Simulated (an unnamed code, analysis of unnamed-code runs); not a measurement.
# AlH3 (R-3c): Al_i (6-fold void), q = +3, part 2 of 2

How does the lattice of AlH3 (R-3c) respond to Al_i (6-fold void) at charge +3, and which states lie at the filling edge? The model is a cell of 64 host atoms with 1 Al put in.

unnamed code; plane-wave PAW DFT, r2SCAN; relaxation and single points of a defect supercell at fixed charge in a uniform background.

So far: The starting structure; Relaxation, r2SCAN.

## (3) Single point on the relaxed structure

Level of this step: plane-wave PAW DFT, r2SCAN; single point of a charged defect supercell on the structure relaxed with r2SCAN (unnamed code).

The relaxed structure is kept and the sampling changed to a 2×2×2 shifted mesh. This run also reports how far each state near the gap is spread.

The sampling is now a 2×2×2 shifted mesh.

Contents of qp3.point/input.yaml:

```yaml
crystal:
  checkpoint: "../qp3.relax_smeared.run"
  host: checkpoint
total_charge: 3
basis:
  ecutwfc: 500
  xc_grid: 2
hamiltonian:
  xc: r2scan
kpoints:
  mp_grid: { grid: [2, 2, 2], shift: [0.5, 0.5, 0.5] }
scf:
  occupations: { method: fermi_dirac, width: 0.01 }
  max_iter: 100
output:
  forces: true
  eigenvalues: true
  charged_corrections:
    epsilon: [4.62, 4.62, 4.82]
    static_epsilon: [11.29, 11.29, 13.67]
    defect_position: [0.090567, 0.090567, 0.090567]
  eigenstates: { localisation: true }
  populations: true
  band_densities: [{ bands: [v1, v1] }, { bands: [c1, c1] }]
  write_density: true
  write_potential: true
  volumetric_format: npy
  elf: true
checkpoint:
  read: "../qp3.relax_smeared.run"
  write: "../qp3.point.run"
  compress: false
  write_wavefunctions: false
  write_every: 100000
```

Started as:

```console
dft run input.yaml --threads 4 --pin off --max-ram 7536MiB --backend cpu --events-out ev --progress --plain --runs-dir out
```

Numbers of over 12 decimals in the logs are rounded to 6 here.

Output:

```text
[...]
crystal.checkpoint: the structure is that of <dir>, a `relax` run, at its step 6: its result, under r2scan at a charge of 3 e; 65 atoms read, 0 with a starting moment; crystal.structure_sha256 for this input is
[...]
Crystal: 65 atoms, lattice volume = 533.723 Å³
Basis set: ecut = 500 eV, 13541 PW (Γ), exchange–correlation on 144×144×144 points (8 copies of the dense FFT grid, shifted against one another)
Bands: 113, of which v1, the nominal top of the filled ones, is band 48 counted from 1 (47 counted from 0)
Symmetry: 1 space group operations
[...]
k-points: 4 of 8 (time reversal used)
[...]
SCF iter   5: F=-9966.681991 eV  HF=-9966.681991 eV  |F-HF|=2.18e-8  |Δ(HF+E_count)|=   5.45e-7  Δρ=2.11e-6  dr2=2.04e-8  dr2_τ=6.80e-10  ethr=1.04e-10  ⟨swp⟩=17.5  Hψ=3235  notcnv=0
SCF 1 converged in 5 iterations: F = -9966.681991 eV  dr2 = 2.04e-8
[...]
SCF converged after 5 iterations
Free energy (F): -9966.681991 eV
[...]
Internal energy: -9966.681991 eV  (E = F + TS)
E sigma→0 (E₀):  -9966.681991 eV
Fermi energy:    2.913881 eV
[...]
--- Forces (eV/Å), atoms counted from 1 ---
  atom   1  Al     0.00001228    -0.00082428    -0.00636788
  atom   2  Al    -0.00043210     0.00057500     0.07505396
  [... 12 atoms left out ...]
  atom  15  H      0.06181051     0.06947744     0.02027775
  atom  16  H      0.07770813     0.02571899    -0.01603102
  atom  17  Al    -0.03107064     0.02921386    -0.00466270
  [... 1 atom left out ...]
  atom  19  H     -0.01570358    -0.07951597    -0.01602778
  [... 2 atoms left out ...]
  atom  22  H      0.02850979    -0.08843041     0.02017320
  [... 10 atoms left out ...]
  atom  33  Al     0.04089646     0.01259499    -0.00526194
  [... 2 atoms left out ...]
  atom  36  H     -0.06193875     0.05307708    -0.01654474
  atom  37  H     -0.09047740     0.01821883     0.01974224
  [... 27 atoms left out ...]
  atom  65  Al    -0.00031783     0.00029545    -0.13058661
  max |Σ_I F_I| component: 1.23e-4 eV/Å
[...]
F Makov-Payne    = n/a  (the rows are of the electrons' constant alone; dft place-levels tells what screens the charge)
[...]
--- Band table (eV) ---
[...]
[... further k-points left out ...]
--- Löwdin populations: 65 sites ---
  site symbol       q [e]
     0     Al      2.1289
     1     Al      2.0617
  [... 12 atoms left out ...]
    14      H      1.2232
    15      H      1.1904
    16     Al      2.1002
  [... 1 atom left out ...]
    18      H      1.1905
  [... 2 atoms left out ...]
    21      H      1.2232
  [... 10 atoms left out ...]
    32     Al      2.1001
  [... 2 atoms left out ...]
    35      H      1.1905
    36      H      1.2232
  [... 27 atoms left out ...]
    64     Al      2.2225
  spilling = 0.009761 (of n_electrons = 96.000000)
--- Band densities, each state counted as filled ---
  window                                       electrons  max residual (eV)  cut levels
  bands: [v1, v1]                               2.000000             1.8e-9           0
  bands: [c1, c1]                               2.000000             3.6e-4           0
```

The job ended after 34 s (4 threads of Arm Neoverse V1, shared host; peak memory 1.8 GiB; 2 min of CPU time).

Under r2SCAN at a 2×2×2 shifted mesh the largest force component on this structure is 0.13 eV/Å, so it isn't at rest in these settings.

States next to the filling edge at the first k-point, on the run's own zero (eigenstates.tsv). The participation number counts the atoms that a state is spread over, of 65; bands count from 0.

```csv
spin,band,energy (eV),occupation,participation,largest share on,share
both,42,0.595,2.00,34.4,H27,0.06
both,43,0.660,2.00,35.4,H60,0.05
both,44,0.700,2.00,36.6,H43,0.05
both,45,0.704,2.00,26.0,H55,0.07
both,46,1.182,2.00,34.2,H5,0.05
both,47,1.187,2.00,34.1,H60,0.06
both,48,4.621,0.00,42.6,Al2,0.05
both,49,5.250,0.00,45.1,Al65,0.06
both,50,5.531,0.00,57.3,H22,0.03
both,51,5.675,0.00,58.0,H14,0.03
both,52,5.809,0.00,53.0,Al65,0.04
```

Under r2SCAN at the first k-point of a 2×2×2 shifted mesh, the highest filled state is spread over 34 of 65 atoms, and the lowest empty one, 3.43 eV above it, is spread over 43 of 65 atoms.

Löwdin populations of the atoms near the centre, and their excess over far atoms of the same element, which can also hold differences between inequivalent host sites (the log counts sites from 0):

```csv
atom,distance from the centre (Å),electrons,excess
Al65,0.10,2.223,0.096
H36,1.71,1.190,-0.044
H19,1.72,1.190,-0.044
H16,1.72,1.190,-0.044
H22,1.73,1.223,-0.011
H37,1.73,1.223,-0.011
H15,1.73,1.223,-0.011
Al2,2.48,2.062,-0.065
```

Smooth density of the highest filled band in the ac plane at fractional y = 0.091, through the centre, with atoms of H and Al within 0.45 Å of it.

Ten steps, logarithmic in the rise over the least value, from '0' (0.000 Å⁻³) to '9' (0.072 Å⁻³), each cell a mean:
```
22221134531123443112554211
23331013432113444211344311
12222001221011234310123210
01111111110011112210011100
00000112221112220001121000
01100023443112332101343200
01110013565322232212355410
00110002566421122222345531
00111110245421112222234431
00112332113321011222322221
22112455431111001234433112
44312467764111001235654213
66532368986311110135776413
56653257997522221024677522
35654125676421232002455531
13454213454311222100133321
00122234543101222210011111
00001246765201222211222100
01100146897521222211245421
10110135899742222111245642
10000013688753111110124543
10000101357653111111112333
11001221024432100012211111
11111234311112221013442101
```
Columns run along a (9.4 Å), rows up along c (9.4 Å). Atoms in or near the plane, at fractional coordinates: H at (0.37, 0.19), H at (0.31, 0.44), H at (0.37, 0.70), H at (0.30, 0.95), H at (0.89, 0.18), H at (0.81, 0.44), H at (0.87, 0.71), H at (0.79, 0.95), Al at (0.10, 0.09).

Smooth density of the lowest empty band in the ac plane at fractional y = 0.091, through the centre, with atoms of H and Al within 0.45 Å of it.

Ten steps, logarithmic in the rise over the least value, from '0' (0.01 × 1e-2 Å⁻³) to '9' (4.95 × 1e-2 Å⁻³), each cell a mean:
```
99734543678876420244545789
99743554357777641245543578
88752565424666652135553257
66642456542355543134554224
34431245653223432123555421
12221134554211222112355431
11111012454311011100134432
11001112354310000011123321
00000123455421000012344431
10000124566542000013456553
31001124566654200013467765
53101224567665410122467776
65312334567666520233467887
76423444456666531345445788
87532455433556541356653467
77632466642134442357776335
56641356764112331246887643
35553146776410111135788764
44554224676431000013578876
53455422355431000001246665
32245544333221000001234433
53124555555420000001356776
86423456777643000112357898
98624445778765300233347899
```
Columns run along a (9.4 Å), rows up along c (9.4 Å). Atoms in or near the plane, at fractional coordinates: H at (0.37, 0.19), H at (0.31, 0.44), H at (0.37, 0.70), H at (0.30, 0.95), H at (0.89, 0.18), H at (0.81, 0.44), H at (0.87, 0.71), H at (0.79, 0.95), Al at (0.10, 0.09).

Valence density in the ac plane at fractional y = 0.091, through the centre, with atoms of H and Al within 0.45 Å of it. It is the smooth field of the valence electrons, not physical close to the nuclei.

Ten even steps from '_' (0.0 e/Å³) to '@' (1.2 e/Å³), each cell a mean:
```
::::::::....--**##==........::..______::**%%++::....
..::::::......--++==::......::::..____..--**++--....
....::::..____....::..____....::::..____..::--::....
____....____________________........______........__
______________....______________________......______
______________::--::..________________..::----..____
______________::**##--..________________::**%%==..__
______________..==@@##::________________..==%%**::__
________________..==++--..________________..--==--..
__________________..::::..__________________..::::..
______________............______________............
....________..----::..........________..----::..____
..::..______..++%%++::......::..______..==##==::....
..::::..____..--####--......::::..____..--****--....
....::::..____..::--::........::....____..::--::....
__........______........______....________........__
______________......______________________....______
__..__________..::::..__________________..::::..____
......________::==**--..________________..--++==::..
..__....______..==%%**::__________________::##%%==::
..______________..==++--..________________..--**++--
..________....____..::::..__________________..::--::
....______::::::..........____________..............
::::......::==++--............________::==--::......
```
Columns run along a (9.4 Å), rows up along c (9.4 Å). Atoms in or near the plane, at fractional coordinates: H at (0.37, 0.19), H at (0.31, 0.44), H at (0.37, 0.70), H at (0.30, 0.95), H at (0.89, 0.18), H at (0.81, 0.44), H at (0.87, 0.71), H at (0.79, 0.95), Al at (0.10, 0.09).

From the caveats of place-levels on the r2SCAN run of this state at a 2×2×2 shifted mesh, each cut to its opening words:

- charge +3: it parts from the run at its places by a charge that spreads by about 2.3 Å along one vector (1.3 Å or more is wide), by its potential at epsilon [4.62, 4.62, [...]
- charge +3: its alignment with the host at atomic sites is doubtful: the mean over the far sites moves by -0.0559 eV from their farther parts to their nearer, more than [...]
- charge +3: its alignment with the host at atomic sites is doubtful: the bonds of the host's hydrogens, which are not read, differ in the charged cell from the host's by [...]
- charge +3: its sublattices stand up to 0.0413 Å off the host's, which by the two runs' forces adds about +0.10 eV to its energy against the host's, and moves the band [...]

## (4) Results

| Property | Result |
| --- | --- |
| charge | +3 |
| total moment | none, the run has no spin polarisation |
| energy gained in the first finished relaxation of this state as set up | 5.43 eV, from the start as set up |
| largest displacement from the places given at the start | 0.35 Å |
| neighbours of Al65 | H 1.69, H 1.69, H 1.69, H 1.78, H 1.78, H 1.78 Å |
| highest filled state at the first k-point | spread over 34 of 65 atoms |
| lowest empty state at the first k-point | 3.43 eV above it, spread over 43 of 65 atoms |

At charge +3 the cell relaxes by 5.43 eV from its start (a figure that depends in part on that start) in its first finished relaxation; after the last one (r2SCAN) atoms stand up to 0.35 Å from the places given at the start; at the first k-point the highest filled state is spread over 34 of 65 atoms and the lowest empty one lies 3.43 eV above it. place-levels (r2SCAN) holds charge +3 at 0 μB, and puts (+3/+2) at 2.77 eV above the valence top, with a gap of 3.04 eV. The energy fell by 5.427 eV from the randomly displaced start; against the sites as typed, Al2 ends farthest off, by 0.35 Å, once the mean shift is taken out. Against a neutral run at the same places, place-levels reads the difference in charge as wide (2.25 Å where it is widest against the cell, wide from 1.26 Å); the carrier so read can be that of either run. What this leaves open: the images are only 8.9 Å apart; r2SCAN makes the gap too small and tends to spread out bound carriers; force components of up to 0.13 eV/Å remain in a run at the final settings.

[Logs are printed without paths, hosts, clocks, repeated set-up lines and the standing remarks that a program may print on its own settings, such as how far it seeks lower states.]

[Hosts, paths, dates, database ids (printed as entryN), source tags and the programs' standing remarks are cut or masked in the printed files.]

[A defect's name tells the site on which it was built; relaxed atoms can leave that site.]

[For some hosts the program warned that the k-mesh of the response run may be too coarse for force constants and the static dielectric constant; such warnings are not shown here.]
